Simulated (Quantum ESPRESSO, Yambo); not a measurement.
# A GW chain in Yambo: MgF2 (Sellaite), part 3 of 3

Wanted: ground state, empty states, screening and self-energy for MgF2 (Sellaite).

Quantum ESPRESSO 7.5 and Yambo 5.3.0; PBE and many-body steps on it, plane waves. Known limits of the many-body steps: not at the basis limit; coarse k mesh.

So far. Step 3 (Bands along the symmetry lines): The gap is 7.151 eV, as in the run before at this level. Step 4 (Empty states on the mesh, 4×4×4 mesh, 296 bands): On this mesh the gap is 7.151 eV.

## 6. Screening and self-energy, 4×4×4 mesh, 296 bands, screening to 204.1 eV

G0W0 replaces the xc potential by the self-energy, built once from these orbitals. Only a window of levels is corrected, while the sums run over the empty bands that the input names.

This step: G0W0 on PBE, plane waves, norm-conserving pseudopotentials.

gw3.in

```
HF_and_locXC
gw0
dyson
ppa
em1d
rim_cut
RandQpts= 1000000
RandGvec= 1 RL
EXXRLvcs= 76 Ry
VXCRLvcs= 304 Ry
Chimod= "HARTREE"
% BndsRnXp
 1 | 296 |
%
NGsBlkXp= 15 Ry
% LongDrXp
 1 | 1 | 1 |
%
% GbndRnge
 1 | 296 |
%
DysSolver= "n"
ExtendOut
PPAPntXp= 27.21138 eV
% QPkrange
 1 | 1 | 23 | 26 |
%
```

On the command line:

```bash
$ OMP_NUM_THREADS=1 mpirun -n 4 yambo -F gw3.in -J gw3 -C gw3 > gw3.log
```

The log of the run:

```text
 Yambo, version 5.3.0

 [02] CORE Variables Setup
 =========================

  [... cell, symmetries and grids as in the set-up ...]

  [02.05] Energies & Occupations
  ==============================

  [X] === General ===
  [X] Electronic Temperature                        :  0.000000  0.000000 [eV K]
  [X] Bosonic    Temperature                        :  0.000000  0.000000 [eV K]
  [X] Finite Temperature mode                       : no
  [X] El. density                                   :  0.73525E+24 [cm-3]
  [X] Fermi Level                                   :  2.412668 [eV]

  [X] === Gaps and Widths ===
  [X] Conduction Band Min                           :  7.151464 [eV]
  [X] Valence Band Max                              :  0.000000 [eV]
  [X] Filled Bands                                  :  24
  [X] Empty Bands                                   :   25  296
  [X] Direct Gap                                    :  7.151464 [eV]
  [X] Direct Gap localized at k                     :  1
  [X] Indirect Gap                                  :  7.151464 [eV]
  [X] Indirect Gap between kpts                     :  1  1
  [X] Last valence band width                       :  0.845480 [eV]
  [X] 1st conduction band width                     :  6.210616 [eV]

 [03] Transferred momenta grid and indexing
 ==========================================

 IBZ Q-points                                      :  21
 BZ  Q-points                                      :   64

 K/Q-points units:
 rlu = crystal or reduced units; cc = cartesian coordinates; iku = interal k-units

 Q [ 1]         [rlu]:  0.000000  0.000000  0.000000
 Q [ 2]         [rlu]:  0.000000  0.000000  0.250000
 Q [ 3]         [rlu]:  0.000000  0.000000 -0.500000
 Q [ 4]         [rlu]:  0.000000  0.250000  0.000000
 Q [ 5]         [rlu]:  0.000000  0.250000  0.250000
 Q [ 6]         [rlu]:  0.000000  0.250000 -0.500000
 Q [ 7]         [rlu]:  0.000000 -0.500000  0.000000
 Q [ 8]         [rlu]:  0.000000 -0.500000  0.250000
 Q [ 9]         [rlu]:  0.000000 -0.500000 -0.500000
 Q [10]         [rlu]:  0.250000  0.250000  0.000000
     [... 9 further rows ...]
 Q [20]         [rlu]: -0.250000  0.250000 -0.250000
 Q [21]         [rlu]: -0.250000  0.250000  0.500000

 [04] Coloumb potential Random Integration (RIM)
 ===============================================

  [04.01] RIM initialization
  ==========================

  * Diagonal components only detected *

  8 x (sBL volume)        :  0.070379 [a.u.]
  sBZ random points       :  1000000
  Points outside the sBZ  :   7992674
  RL volume               :  0.563034 [a.u.]
  Integrated volume       :  0.563551 [a.u.]

  [04.02] RIM integrals
  =====================

  Gamma point sphere radius             :  0.074891 [a.u.]
  Points outside the sphere             :   799783
  [Int_sBZ(q=0) 1/q^2]*(Vol_sBZ)^(-1/3) =:  7.529500
                                 should be <:  7.795600

  Summary of Coulomb integrals for non-metallic bands |Q|[au] RIM/Bare

  Q [1] 0.100000E-4 0.965865 * Q [4] 0.179725 0.947720
  Q [19] 0.254170 0.992136 * Q [10] 0.254170 0.991286
  Q [2] 0.272356 1.183800 * Q [5] 0.326311 1.093617
  Q [7] 0.359451 0.991474 * Q [11] 0.372532 1.055043
  Q [20] 0.372532 1.055038 * Q [13] 0.401878 0.995020
  Q [8] 0.450979 1.022924 * Q [14] 0.485473 1.016991
  Q [16] 0.508340 0.998172 * Q [3] 0.544711 1.045632
  Q [6] 0.573595 1.037236 * Q [17] 0.576704 1.008570
  Q [12] 0.601093 1.030719 * Q [21] 0.601093 1.031385
  Q [9] 0.652622 1.022178 * Q [15] 0.676917 1.019030
  Q [18] 0.745064 1.013318

 [05] Dipoles
 ============

  [05.01] Setup: observables and procedures
  =========================================

  [WARNING] [x,Vnl] slows the Dipoles computation. To neglect it rename the ns.kb_pp file

 [06] Dynamic Dielectric Matrix (PPA)
 ====================================

 [WR./gw3//ndb.pp]---------------------------------------------------------------
  Brillouin Zone Q/K grids (IBZ/BZ)                :   21   64   21   64
  RL vectors                                       :   6217 [WF]
  Coulomb cutoff potential                         : none
  Electronic Temperature                           :  0.000000 [K]
  Bosonic    Temperature                           :  0.000000 [K]
  PPA    diel. fun.  energies                      : Perdew, Burke & Ernzerhof(X)+Perdew, Burke & Ernzerhof(C)
  wavefunctions                                    : Perdew, Burke & Ernzerhof(X)+Perdew, Burke & Ernzerhof(C)
  Global Gauge                                     : length
  X matrix size                                    :   463
  X band range                                     :    1  296
  X e/h energy range                               : -1.000000 -1.000000 [eV]
  X Time ordering                                  : R
  X Hxc Kernel                                     : HARTREE
  X Drude frequency                                :  0.000000  0.000000
  X poles                                          :  100.0000 [o/o]
  RL vectors in the sum                            :   6217
  [r,Vnl] included                                 : yes
  Field direction                                  :  0.577350E-5  0.577350E-5  0.577350E-5
  BZ energy Double Grid                            : no
  BZ energy DbGd points                            : 0
  BZ Q point size factor                           : -1.000000
  X Optical Averaged directions                    : none

 [07] Local Exchange-Correlation + Non-Local Fock
 ================================================

 [VXC] Plane waves :   39381
 [EXS] Plane waves :   4937

 QP @ state[ 1 ] K range:  1  1
 QP @ state[ 1 ] b range:  23  26

 [xc] Functional : Perdew, Burke & Ernzerhof(X)+Perdew, Burke & Ernzerhof(C)
 [xc] LIBXC used to calculate xc functional
  PP Number of Atomic Species                      :  2
  NLCC RL compoments                               :   39381
  PP Number of Atomic Species                      :  2
  NLCC RL compoments                               :   39381

 [xc] E_xc :  -34.71706 [Ha]
      E_xc :  -69.43412 [Ry]

  Local XC kind (lXC) : Perdew, Burke & Ernzerhof(X)+Perdew, Burke & Ernzerhof(C)
  Non-Local XC kind (nlXC) : Hartree-Fock

  Corrections @ K [1] :  [eV]
 <23|nlXC|23> = -30.85452  0.13561E-16 <23|lXC|23> = -23.17976  0.000000
 <24|nlXC|24> = -31.03067  0.84255E-18 <24|lXC|24> = -23.22993  0.000000
 <25|nlXC|25> = -6.598233  0.18208E-18 <25|lXC|25> = -11.04286  0.000000
 <26|nlXC|26> = -5.042689  0.24037E-18 <26|lXC|26> = -10.20882 -0.18882E-15

 [08] Dyson equation: Newton solver
 ==================================

  [08.01] G0W0 (W PPA)
  ====================

  [  GW  ] Bands range     :    1  296
  [GW/PPA] G damping       :  0.100000 [eV]

  QP @ state[ 1 ] K range:  1  1
  QP @ state[ 1 ] b range:  23  26

   Sc/G bands                                       :    1  296
   Sc/G damping                                     :  0.100000 ev
   Sc bands terminator                              : no
   Sx RL components                                 :   4937

   QP @ state[ 1 ] K range                          :  1  1
   QP @ state[ 1 ] b range                          :  23  26
   GF energies kind                                 : Perdew, Burke & Ernzerhof(X)+Perdew, Burke & Ernzerhof(C)
   GF WF`s kind                                     : Perdew, Burke & Ernzerhof(X)+Perdew, Burke & Ernzerhof(C)
   Xs energies kind                                 : Perdew, Burke & Ernzerhof(X)+Perdew, Burke & Ernzerhof(C)
   Xs WF`s kind                                     : Perdew, Burke & Ernzerhof(X)+Perdew, Burke & Ernzerhof(C)

 [11] Game Over & Game summary
```

This step gave:

```yaml
g0w0_gap_on_the_points_computed: 11.21 eV
starting_gap_on_the_mesh: 7.151 eV
k_of_the_valence_top: 0, 0, 0
k_of_the_conduction_bottom: 0, 0, 0
least_direct_g0w0_gap_on_the_computed_points: 11.21 eV
z_at_the_valence_top: 0.8292
z_at_the_conduction_bottom: 0.8967
```

The gap on the mesh goes from 7.15 eV to 11.21 eV, a correction of +4.06 eV.

Limits: finite bands, cutoff and mesh; coarse k mesh. v1 is the top filled band, c1 the lowest empty one. Levels before and after the correction, in eV, zero at the valence-band top of each column:

|  | conduction bottom | valence top |
| --- | --- | --- |
| Kohn-Sham | 7.15 | 0.00 |
| G0W0 | 11.21 | 0.00 |

|  | level | energy (eV) |
| --- | --- | --- |
| Kohn-Sham | Γ v2 | -0.328 |
| Kohn-Sham | Γ v1 | 0.000 |
| Kohn-Sham | Γ c1 | 7.151 |
| Kohn-Sham | Γ c2 | 12.305 |
| G0W0 | Γ v2 | -0.311 |
| G0W0 | Γ v1 | 0.000 |
| G0W0 | Γ c1 | 11.212 |
| G0W0 | Γ c2 | 16.697 |

## 7. Where the time went

Times are wall times on the hardware named with each run, good to a factor of about two.

| step | time | memory (GiB) |
| --- | --- | --- |
| ground state | 18 s | 0.36 |
| bands along the symmetry lines | 11 s | 0.27 |
| empty states on the mesh | 1.7 min | 0.72 |

## 8. Results

```yaml
pbe_gap: 7.15 eV, direct
g0w0_gap_on_the_mesh: 11.21 eV
gw_settings: 4×4×4 mesh, 296 bands, screening to 204.1 eV, Godby-Needs plasmon pole
known_limits: not at the basis limit; coarse k mesh
```

**Reading.** G0W0 moves the gap on the mesh from 7.15 eV to 11.21 eV (+4.06 eV), with Z of 0.83 and 0.90 at the edges. Only 1 of the mesh's irreducible points was corrected, so a valley elsewhere could overtake. The dearest step here is «screening and self-energy». Bands and cutoff are finite, so the gap is not at the basis limit. The miss can reach some tenths of an eV and take either sign; the mesh is an error of its own. In the G0W0 run levels were corrected at 1 k point alone, so a gap called «on the mesh» is the least over those, and an edge elsewhere would be missed. The 4×4×4 mesh is coarse for this cell, which bears on the long-range parts of exchange and screening.

[Paths, hosts, dates, memory and timing lines, banners, echoed tables and standing remarks are left out of the program output.]

[Logs are printed without paths, hosts, clocks, repeated set-up lines and the standing remarks that a program may print on its own settings, such as how far it seeks lower states.]

[Runs of the session that timed out or met a known fault of the program may be left out.]

[Hosts, paths, dates, database ids (printed as entryN), source tags and the programs' standing remarks are cut or masked in the printed files.]
